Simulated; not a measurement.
# Angle-resolved view of the (100) face of wurtzite AlN (16-atom slab)

How far below the vacuum do the levels of the (100) face of wurtzite AlN (16-atom slab) lie, and where along the normal do they sit?

Method: DFT, PBE, plane-wave PAW, default files, scalar-relativistic.

Report form: the programs' logs are mostly left out.

The database entry behind the starting cell differs from later determinations by our own check (inner coordinate u about 0.002 short), so it need not match the best structure at ambient conditions.

### 1. Starting point

It takes space group P6_3mc (No. 186, hexagonal). The conventional cell has a = 3.113 Å, b = 3.113 Å, c = 4.981 Å, α = 90.00°, β = 90.00°, γ = 120.00°. Al has 4 N at 1.89 Å nearest. Nearest to N lie 4 Al at 1.89 Å. Farther neighbours and most contacts between anions are not listed.

### 2. The crystal that the slab is cut from

The crystal itself, as given and without relaxation, is the reference for what the surface changes.

Input file input.yaml:

```yaml
crystal:
  lattice:
    - [3.113, 0.0, 0.0]
    - [-1.5565, 2.695937082, 0.0]
    - [0.0, 0.0, 4.981]
  atoms:
    - { symbol: Al, position: [0.6666666667, 0.3333333333, 0.5] }
    - { symbol: Al, position: [0.3333333333, 0.6666666667, 0.0] }
    - { symbol: "N", position: [0.6666666667, 0.3333333333, 0.88] }
    - { symbol: "N", position: [0.3333333333, 0.6666666667, 0.38] }
kpoints:
  mp_grid: { grid: [12, 12, 6] }
scf:
  occupations: { method: fermi_dirac, width: 0.02 }
  n_extra_bands: 12
hamiltonian:
  xc: pbe
  pseudopotentials: { kind: paw }
output:
  forces: true
  stress: true
  dos:
    projected: true
    de: 0.05
    e_range: [-30, 12]
    nscf_kmesh: { grid: [18, 18, 8] }
```

Command:

```bash
dft run input.yaml --threads 4 --pin off --max-ram 14336MiB --backend cpu --events-out ev --progress --plain --runs-dir out
```

Elapsed: 7.4 s, on 4 threads of Intel Xeon at 2.50GHz (Skylake/Cascade Lake), shared host; peak memory 0.41 GiB; 27 s of CPU time.

This step gave:

```yaml
free_energy: -1848.4977 eV
fermi_energy: 9.233 eV
symmetry_operations: 12
pressure: 3.721 GPa
gap_on_the_k_mesh: 4.213 eV
zero_of_energy: valence-band maximum
share_of_occupied_states_in_no_projected_shell: 0.0072 of the occupied states in the window
```

The DOS has structure finer than the step of the table below, so its rows give means over 1 eV, whole bins alone (the curve runs from -16.6 to 14.1 eV). Peaks (eV: height): total -12.5: 4.84, -0.9: 5.01, 11.8: 4.13, 12.4: 4.64; N 2p -4.8: 2.18, -0.9: 4.43, 12.4: 0.671; Al 3p -12.5: 1.22, 6.1: 1.15, 11.8: 1.38, 12.4: 1.63; N 2s -12.5: 3.55; Al 3s -4.8: 0.468, 9.8: 0.638, 11.8: 1.27, 12.4: 1.08.

Table of DOS by E, zero at the valence-band maximum; means over each step; values in states/eV/cell:

```csv
E (eV),total,N 2p,Al 3p,N 2s,Al 3s
-16,0,0,0,0,0
-15,0.209,0.00153,0.0440,0.0998,0.0634
-14,0.876,0.00977,0.263,0.463,0.138
-13,2.63,0.0143,0.695,1.75,0.154
-12,0.288,3.6e-4,0.0722,0.212,0.00229
-11,0,0,0,0,0
-10,0,0,0,0,0
-9,0,0,0,0,0
-8,0,0,0,0,0
-7,0,0,0,0,0
-6,0.141,0.0862,0.0296,0.00175,0.0232
-5,2.18,1.38,0.391,0.0719,0.324
-4,1.38,0.918,0.198,0.0897,0.164
-3,1.66,1.21,0.275,0.0536,0.117
-2,2.46,1.95,0.361,0.0335,0.0838
-1,3.66,3.21,0.344,0.0167,0.0430
0,0.518,0.488,0.0169,5.2e-4,0.00120
1,0,0,0,0,0
2,0,0,0,0,0
3,0,0,0,0,0
4,0.00315,1.2e-4,1.6e-4,0.00146,0.00133
5,0.304,0.0247,0.149,0.0626,0.0299
6,1.88,0.230,0.984,0.308,0.103
7,1.39,0.225,0.688,0.210,0.0828
8,0.759,0.129,0.296,0.0891,0.126
9,1.94,0.267,0.780,0.139,0.349
10,1.69,0.285,0.595,0.0459,0.370
11,1.83,0.220,0.616,0.0427,0.549
12,3.13,0.427,1.15,0.0494,0.839
13,1.67,0.152,0.683,0.0114,0.156
```

Recipe: projected DOS times atomic cross section and asymmetry factor (linear light, 10° from the polarisation), occupied states only, Fermi edge at 300 K, a Lorentzian width of 0.2 eV growing by 0.03 eV per eV of binding energy, and a resolution of 0.3 eV. Curves are cut 10 eV under the photon energy, above any shell that the free atom's threshold puts out of reach, or at the lower edge of the window: 11.2 eV at 21.2 eV, 16.6 eV at 150 eV, 16.6 eV at 1486.7 eV, 16.6 eV at 5950 eV and 16.6 eV at 8047.8 eV. Matrix elements of the solid and inelastic losses aren't modelled, nor non-dipole terms, which matter above 3 keV.

Share of each shell in the spectrum's area (%), by photon energy:

| shell | 21.2 eV | 150 eV | 1486.7 eV | 5950 eV | 8047.8 eV |
| --- | --- | --- | --- | --- | --- |
| Al 3s | 0.6 | 3.9 | 17.7 | 27.4 | 29.2 |
| Al 3p | 0.1 | 5.3 | 3.2 | 1.0 | 0.7 |
| N 2s | 0.0 | 41.1 | 73.5 | 70.6 | 69.3 |
| N 2p | 99.3 | 49.7 | 5.7 | 1.1 | 0.8 |

Cross sections used, in Mb an electron:

| shell | 21.2 eV | 150 eV | 1486.7 eV | 5950 eV | 8047.8 eV |
| --- | --- | --- | --- | --- | --- |
| Al 3s | 0.15 | 0.028 | 3.5e-4 | 1.0e-5 | 4.3e-6 |
| Al 3p | 0.070 | 0.018 | 4.0e-5 | 3.1e-7 | 1.0e-7 |
| N 2s | - | 0.12 | 5.8e-4 | 1.0e-5 | 4.1e-6 |
| N 2p | 3.1 | 0.053 | 2.8e-5 | 1.2e-7 | 3.6e-8 |

At this lattice the functional leaves a pressure of 3.7 GPa, which widens the bands against the functional's own equilibrium.

### 3. Relaxation

System of this step: AlN. The cell holds 16 atoms: 8 Al and 8 N. Its edges and angles: a = 3.113 Å, b = 4.981 Å, c = 21.986 Å, α = 90.0°, β = 90.0°, γ = 90.0°. It derives from AlN. How the cell was made: stoichiometric; both faces alike. Regions: L1, 2 atoms (1 N and 1 Al); L2, 2 atoms (1 N and 1 Al); L3, 2 atoms (1 Al and 1 N); mid, 4 atoms (2 Al and 2 N); rest, 6 atoms (3 Al and 3 N). Vacuum lies along c.

The cut or typed positions aren't at rest, and spectra shift with geometry, so the relaxation comes first. 8 atoms are held to stand for the bulk.

Input file input.yaml:

```yaml
crystal:
  lattice:
    - [3.113, 0.0, 0.0]
    - [0.0, 4.981, 0.0]
    - [0.0, 0.0, 21.98645694]
  atoms:
    - { symbol: Al, position: [1.0, 0.5, 0.704363463] }
    - { symbol: "N", position: [1.0, 0.12, 0.704363463] }
    - { symbol: Al, position: [0.5, 0.0, 0.66349077] }
    - { symbol: "N", position: [0.5, 0.62, 0.66349077] }
    - { symbol: "N", position: [0.5, 0.12, 0.581745385] }
    - { symbol: Al, position: [0.5, 0.5, 0.581745385] }
    - { symbol: Al, position: [1.0, 0.0, 0.540872693] }
    - { symbol: "N", position: [1.0, 0.62, 0.540872693] }
    - { symbol: Al, position: [1.0, 0.5, 0.459127307] }
    - { symbol: "N", position: [1.0, 0.12, 0.459127307] }
    - { symbol: Al, position: [0.5, 0.0, 0.418254615] }
    - { symbol: "N", position: [0.5, 0.62, 0.418254615] }
    - { symbol: Al, position: [0.5, 0.5, 0.33650923] }
    - { symbol: "N", position: [0.5, 0.12, 0.33650923] }
    - { symbol: "N", position: [1.0, 0.62, 0.295636537] }
    - { symbol: Al, position: [1.0, 0.0, 0.295636537] }
kpoints:
  mp_grid: { grid: [8, 4, 1] }
scf:
  occupations: { method: fermi_dirac, width: 0.02 }
  n_extra_bands: 13
hamiltonian:
  xc: pbe
  pseudopotentials: { kind: paw }
output:
  forces: true
  write_potential: true
  volumetric_format: []
relax:
  f_tol: 0.03
  max_steps: 45
  constraints: [{ sites: [4, 5, 6, 7, 8, 9, 10, 11] }]
```

Wall time 50 s (4 threads); peak memory 0.74 GiB; 3.1 min of CPU time.

Relaxation path:

| step | energy less that of the first step (eV) | largest force component (eV/Å) |
| --- | --- | --- |
| 1 | 0.0000 | 1.7857 |
| 2 | -0.6290 | 1.0410 |
| 3 | -0.8607 | 0.7398 |
| 4 | -0.8922 | 0.0622 |
| 5 | -0.8922 | 0.0635 |
| 6 | -0.8930 | 0.0232 |

The run keeps the 4 symmetry operations that it works with, so distortions that break them were not tested.

The atoms that moved most (Å):

```
atom     dx      dy      dz  length
 Al1  0.000  -0.111  -0.204   0.233
Al16  0.000  -0.111   0.204   0.233
 Al3  0.000   0.051   0.100   0.112
Al13  0.000   0.051  -0.100   0.112
  N4  0.000   0.035   0.044   0.057
 N14  0.000   0.035  -0.044   0.057
  N2  0.000   0.023  -0.002   0.023
 N15  0.000   0.023   0.002   0.023
```

A gap read on the k-mesh alone can miss the band edges.

This step gave:

```
free energy                                                         : -7389.7759 eV
Fermi energy                                                        : 2.117 eV
symmetry operations                                                 : 4
gap on the k-mesh                                                   : 2.611 eV
ionisation potential, upper face                                    : 5.593 eV
upper vacuum level less the lowest empty level (Kohn–Sham affinity) : 2.983 eV
ionisation potential, lower face                                    : 5.593 eV
```

The relaxation ends 56 meV an atom lower, with a largest force component of 0.023 eV/Å on the free atoms.

### 4. Layer-resolved bands, DOS and potential

This is the main run. States are solved along the surface zone's path and weighed by where they lie along the normal, since photoemission sees the top layers.

Input file input.yaml:

```yaml
crystal:
  lattice:
    - [3.113, 0.0, 0.0]
    - [0.0, 4.981, 0.0]
    - [0.0, 0.0, 21.98645694]
  atoms:
    - { symbol: Al, position: [1.0, 0.4777071873, 0.6950714817] }
    - { symbol: "N", position: [1.0, 0.1245551816, 0.7042818478] }
    - { symbol: Al, position: [0.5, 0.0101446583, 0.6680457073] }
    - { symbol: "N", position: [0.5, 0.6270851939, 0.6654998981] }
    - { symbol: "N", position: [0.5, 0.12, 0.581745385] }
    - { symbol: Al, position: [0.5, 0.5, 0.581745385] }
    - { symbol: Al, position: [1.0, 0.0, 0.540872693] }
    - { symbol: "N", position: [1.0, 0.62, 0.540872693] }
    - { symbol: Al, position: [1.0, 0.5, 0.459127307] }
    - { symbol: "N", position: [1.0, 0.12, 0.459127307] }
    - { symbol: Al, position: [0.5, 0.0, 0.418254615] }
    - { symbol: "N", position: [0.5, 0.62, 0.418254615] }
    - { symbol: Al, position: [0.5, 0.5101446583, 0.3319542927] }
    - { symbol: "N", position: [0.5, 0.1270851939, 0.3345001019] }
    - { symbol: "N", position: [1.0, 0.6245551816, 0.2957181522] }
    - { symbol: Al, position: [1.0, -0.0222928127, 0.3049285183] }
kpoints:
  mp_grid: { grid: [8, 6, 1] }
scf:
  occupations: { method: fermi_dirac, width: 0.02 }
  n_extra_bands: 13
hamiltonian:
  xc: pbe
  pseudopotentials: { kind: paw }
output:
  forces: true
  write_potential: true
  volumetric_format: []
  dos:
    projected: true
    de: 0.05
    e_range: [-30, 12]
    method: { smearing: { sigma: 0.12, scheme: gaussian } }
  eigenstates:
    kpoints:
      - [0.5, 0.0, 0.0]
      - [0.45833333, 0.0, 0.0]
      - [0.41666667, 0.0, 0.0]
      - [0.375, 0.0, 0.0]
      - [0.33333333, 0.0, 0.0]
      - [0.29166667, 0.0, 0.0]
      # [... 28 more points ...]
      - [0.5, 0.16666667, 0.0]
      - [0.5, 0.08333333, 0.0]
    e_range: [-8.0, 6.0]
    unfold:
      supercell_matrix: [[1, 0, 0], [0, 1, 0], [0, 0, 1]]
      layers:
        axis: 3
        edges: [0.121322, 0.376377, 0.41934, 0.58066, 0.623621, 0.886211]
```

Run time: 46 s. Hardware: 4 threads; peak memory 1 GiB; 2.9 min of CPU time.

Numbers from this step:

| Quantity | Value |
| --- | --- |
| free energy | -7389.7757 eV |
| Fermi energy | 2.120 eV |
| share of occupied states in no projected shell | 0.0083 of the occupied states in the window |

A(k,E), total over k along the path and E. Zero: valence-band maximum.

Ten even steps from '0' (0.0 eV⁻¹) to '9' (12.1 eV⁻¹), each cell a mean:
```
2123133322233321234444444422244443222
4322100112322234332212222123211334434
1111111122223332112221000122334211111
0000000000000000000000000000000000000
2222210000000000000000001222222211222
0000001220000001222222210000000000000
0000000001222221000000000000000000000
0000000000000000000000000000000000000
0000000000000000000000000000000000000
0000000000000000000000000000000000000
0000000000000000000000000000000000000
2222222233355554433222222222222222222
0001234446755655433323111221111100000
3334433455333334577788998655799676533
6543333532222333456433322355433543566
1243233121333333430135332323222334111
2212344333111122012221231001222122622
5564422432222221112224431221000000045
3554444222111110022223334210000001333
0013443211111123410000124645333344210
3321001122222232122222110135655453333
0000000001111100000000000000022210000
```
Columns: k along the path (Å⁻¹) from 0 to 3.28 (not evenly spaced); rows upwards: E (eV) from -6.37 to 6.66.

A(k,E), top over k along the path and E. Zero: valence-band maximum.

Ten even steps from '_' (0.01 eV⁻¹) to '@' (2.85 eV⁻¹), each cell a mean:
```
--..::--..--------::::------::::--==++++++++==------------++++++**==------
==--::::..____....----::::----==------::..::--::::........::..----====--==
..................::::::------::....::::....______..::------==::..______..
__________________________________________________________________________
++++++====--__________________________________..::==++++========----====++
__________..--++==..__________--====++++==++++--..________________________
__________________::--========::__________________________________________
__________________________________________________________________________
__________________________________________________________________________
__________________________________________________________________________
__________________________________________________________________________
========++==========++##%%%%%%****++**======------==============--++======
________..::--==++%%%%++++**++++++--------==::....::::::........__________
..::--==++++==++==--::::::..::::::++==++**##@@@@%%**++++##@@@@##%%##==::..
**++++--::::--==::::::..::------++**##++--::::....::====------++--::++****
..::--::::----......==++++++====++--__..==++--------::--::....::--==......
::....::--------====..::....::::__::::--::..::::..____..::----::::::++::::
****##++==::--++--................::::::::++++--..::::..______________==**
--========++==----::::........__..------------++**::..____________::==----
____..::====--::......::::..::====..________..::--##==++----====++--::..__
------::______..::::::::::::--..__..............____--==**--::--==--====--
__________________________________________________________==----::________
```
Columns: k along the path (Å⁻¹) from 0 to 3.28 (not evenly spaced); rows upwards: E (eV) from -6.37 to 6.66.

A(k,E), middle over k along the path and E. Zero: valence-band maximum.

Ten even steps from '0' (0.0 eV⁻¹) to '9' (5.0 eV⁻¹), each cell a mean:
```
1023122211121110013232355411123221111
3321100001211112232111111134210222223
1110111112212231112110000011233221221
0000000000000000000000000000000000000
0000000000000000000000000000000000000
0000000000000000000000000000000000000
0000000000000000000000000000000000000
0000000000000000000000000000000000000
0000000000000000000000000000000000000
0000000000000000000000000000000000000
0000000000000000000000000000000000000
0000000111223221111111000000000000000
0001334434554655323211111111110100000
3344222245444445799999987544798566533
5533223543322332445444433456432443455
1243343121222222420024221212233433111
2101244312111022011110332001221122622
4443321343333220112223221221000000044
4554333211000010021112223210000001334
0013432211011012300000023434221234210
3221001121121132123322120135676652223
0000000001111100000000000000010110000
```
Columns: k along the path (Å⁻¹) from 0 to 3.28 (not evenly spaced); rows upwards: E (eV) from -6.37 to 6.66.

Peaks of A(k,E) at the labelled points: for each region the eleven nearest the zero at most, each over 6 % of that point's highest, and the highest may be left out; weight and spread sum the levels within three half widths or 0.3 eV, so near peaks share levels. Peaks of the spectral function, the first 40 of 132 rows:

```csv
point,weight on,E (eV),A (1/eV),weight near the peak,rms spread of levels (eV)
X,total,-3.95,9.055,6,0.156
X,total,-3.75,15.21,4,0.085
X,total,-3.31,6.972,1,0
X,total,-2.97,7.004,2,0.106
X,total,-2.77,6.978,2,0.106
X,total,-2.11,14.6,5,0.142
X,total,-1.85,11.01,5,0.204
X,total,-1.55,9.366,3,0.144
X,total,-1.51,9.264,2,0.035
X,total,-1.03,6.562,1,0
X,total,-0.19,11.17,2,0.019
X,top,-3.95,3.059,1.532,0.142
X,top,-3.79,3.373,1.485,0.138
X,top,-3.73,3.452,1.126,0.094
X,top,-3.31,2.156,0.318,0
X,top,-2.97,0.705,0.35,0.089
X,top,-2.77,1.819,0.35,0.089
X,top,-2.11,4.673,1.299,0.125
X,top,-1.85,1.832,1.025,0.16
X,top,-1.49,1.599,0.278,0.029
X,top,-1.03,1.306,0.197,0
X,top,-0.19,5.089,0.914,0.019
X,middle,-3.93,1.812,2.063,0.166
X,middle,-3.75,7.292,1.357,0.057
X,middle,-3.31,1.351,0.17,0
X,middle,-2.97,4.699,1.039,0.098
X,middle,-2.77,2.398,1.039,0.098
X,middle,-2.13,3.746,1.094,0.13
X,middle,-1.83,5.657,2.147,0.2
X,middle,-1.55,5.191,1.628,0.141
X,middle,-1.03,2.471,0.377,0
X,middle,-0.21,0.682,0.118,0.019
X,middle,4.09,0.629,0.099,0.006
Γ,total,-1.83,7.101,2,0.106
Γ,total,-1.61,7.237,3,0.177
Γ,total,-1.39,7.905,3,0.143
Γ,total,-1.27,7.801,2,0.062
Γ,total,-0.89,8.43,3,0.069
Γ,total,-0.77,11.73,4,0.115
Γ,total,-0.59,8.544,5,0.184
```

The DOS has structure finer than the step of the table below, so its rows give means over 1 eV, whole bins alone (the curve runs from -17.1 to 7.11 eV). Peaks (eV: height): total -2.6: 11.1, -1.1: 15.1, -0.1: 14.6, 6.4: 10.9; N 2p -4.8: 6.54, -2.6: 8.48, -1.1: 13.3, -0.1: 12.6; Al 3p -12.2: 2.30, 3.9: 3.80, 5.5: 3.47, 6.4: 4.84; N 2s -12.8: 5.30, -12.2: 6.40, 6.4: 1.39; Al 3s -14.8: 0.700, -4.8: 1.40, 3.9: 0.765, 5.6: 0.692.

The DOS by E, zero at the valence-band maximum; means over each step; values in states/eV/cell:

| E (eV) | total | N 2p | Al 3p | N 2s | Al 3s |
| --- | --- | --- | --- | --- | --- |
| -16 | 0.00164 | 0 | 1.1e-4 | 8.2e-4 | 7.0e-4 |
| -15 | 1.82 | 0.0173 | 0.437 | 0.940 | 0.425 |
| -14 | 4.79 | 0.0422 | 1.33 | 2.89 | 0.511 |
| -13 | 6.02 | 0.0455 | 1.54 | 4.05 | 0.360 |
| -12 | 3.37 | 0.0506 | 0.812 | 2.31 | 0.179 |
| -11 | 0 | 0 | 0 | 0 | 0 |
| -10 | 0 | 0 | 0 | 0 | 0 |
| -9 | 0 | 0 | 0 | 0 | 0 |
| -8 | 0 | 0 | 0 | 0 | 0 |
| -7 | 0 | 0 | 0 | 0 | 0 |
| -6 | 1.98 | 1.23 | 0.375 | 0.0487 | 0.321 |
| -5 | 8.33 | 5.36 | 1.36 | 0.340 | 1.22 |
| -4 | 5.36 | 3.64 | 0.804 | 0.279 | 0.586 |
| -3 | 7.34 | 5.42 | 1.21 | 0.192 | 0.444 |
| -2 | 9.62 | 7.76 | 1.30 | 0.138 | 0.305 |
| -1 | 10.7 | 9.37 | 0.999 | 0.0595 | 0.151 |
| 0 | 4.65 | 4.05 | 0.401 | 0.0797 | 0.0307 |
| 1 | 0 | 0 | 0 | 0 | 0 |
| 2 | 0.00577 | 3.9e-4 | 0.00127 | 0.00137 | 0.00243 |
| 3 | 1.39 | 0.242 | 0.650 | 0.141 | 0.291 |
| 4 | 2.60 | 0.318 | 1.67 | 0.144 | 0.370 |
| 5 | 3.03 | 0.452 | 1.47 | 0.412 | 0.208 |
| 6 | 7.16 | 0.864 | 2.99 | 0.940 | 0.487 |

Sums over each group's atoms; a table of it gives point samples, which can step over narrow peaks. The DOS of the group by E, zero at the valence-band maximum; 7 of 20 lines; values in states/eV:

| E (eV) | other layers: N 2p | middle: N 2p | layer 2: N 2p | layer 3: N 2p | layer 1: N 2p | other layers: Al 3p | other layers: N 2s |
| --- | --- | --- | --- | --- | --- | --- | --- |
| -16 | 0 | 0 | 0 | 0 | 0 | 0 | 0 |
| -14 | 0.0160 | 0.0131 | 0.00549 | 0.00525 | 0.00525 | 0.600 | 1.19 |
| -12 | 0.0209 | 3.9e-4 | 0.00446 | 7.4e-4 | 0.0157 | 0.328 | 0.900 |
| -10 | 0 | 0 | 0 | 0 | 0 | 0 | 0 |
| -8 | 0 | 0 | 0 | 0 | 0 | 0 | 0 |
| -6 | 0.198 | 0.152 | 0.125 | 0.0527 | 0.0199 | 0.0636 | 0.00449 |
| -4 | 1.22 | 0.678 | 0.715 | 0.352 | 0.149 | 0.252 | 0.100 |
| -2 | 2.48 | 2.58 | 0.806 | 0.907 | 0.764 | 0.453 | 0.0649 |
| 0 | 4.32 | 0.262 | 0.190 | 0.677 | 3.46 | 0.404 | 0.101 |
| 2 | 0 | 0 | 0 | 0 | 0 | 0 | 0 |
| 4 | 0.176 | 0.0746 | 0.0639 | 0.00635 | 0.106 | 1.36 | 0.0678 |
| 6 | 0.173 | 0.159 | 0.0482 | 0.0771 | 0.0473 | 0.711 | 0.234 |

(Part 1 of 2 ends here.)

[Logs are printed without paths, hosts, clocks, repeated set-up lines and the standing remarks that a program may print on its own settings, such as how far it seeks lower states.]

[Hosts, paths, dates, database ids (printed as entryN), source tags and the programs' standing remarks are cut or masked in the printed files.]

[Maps of the electrostatic potential energy from the program leave out the sawtooth potential of an applied field or a dipole correction, so their vacuum need not be flat; work functions include it.]
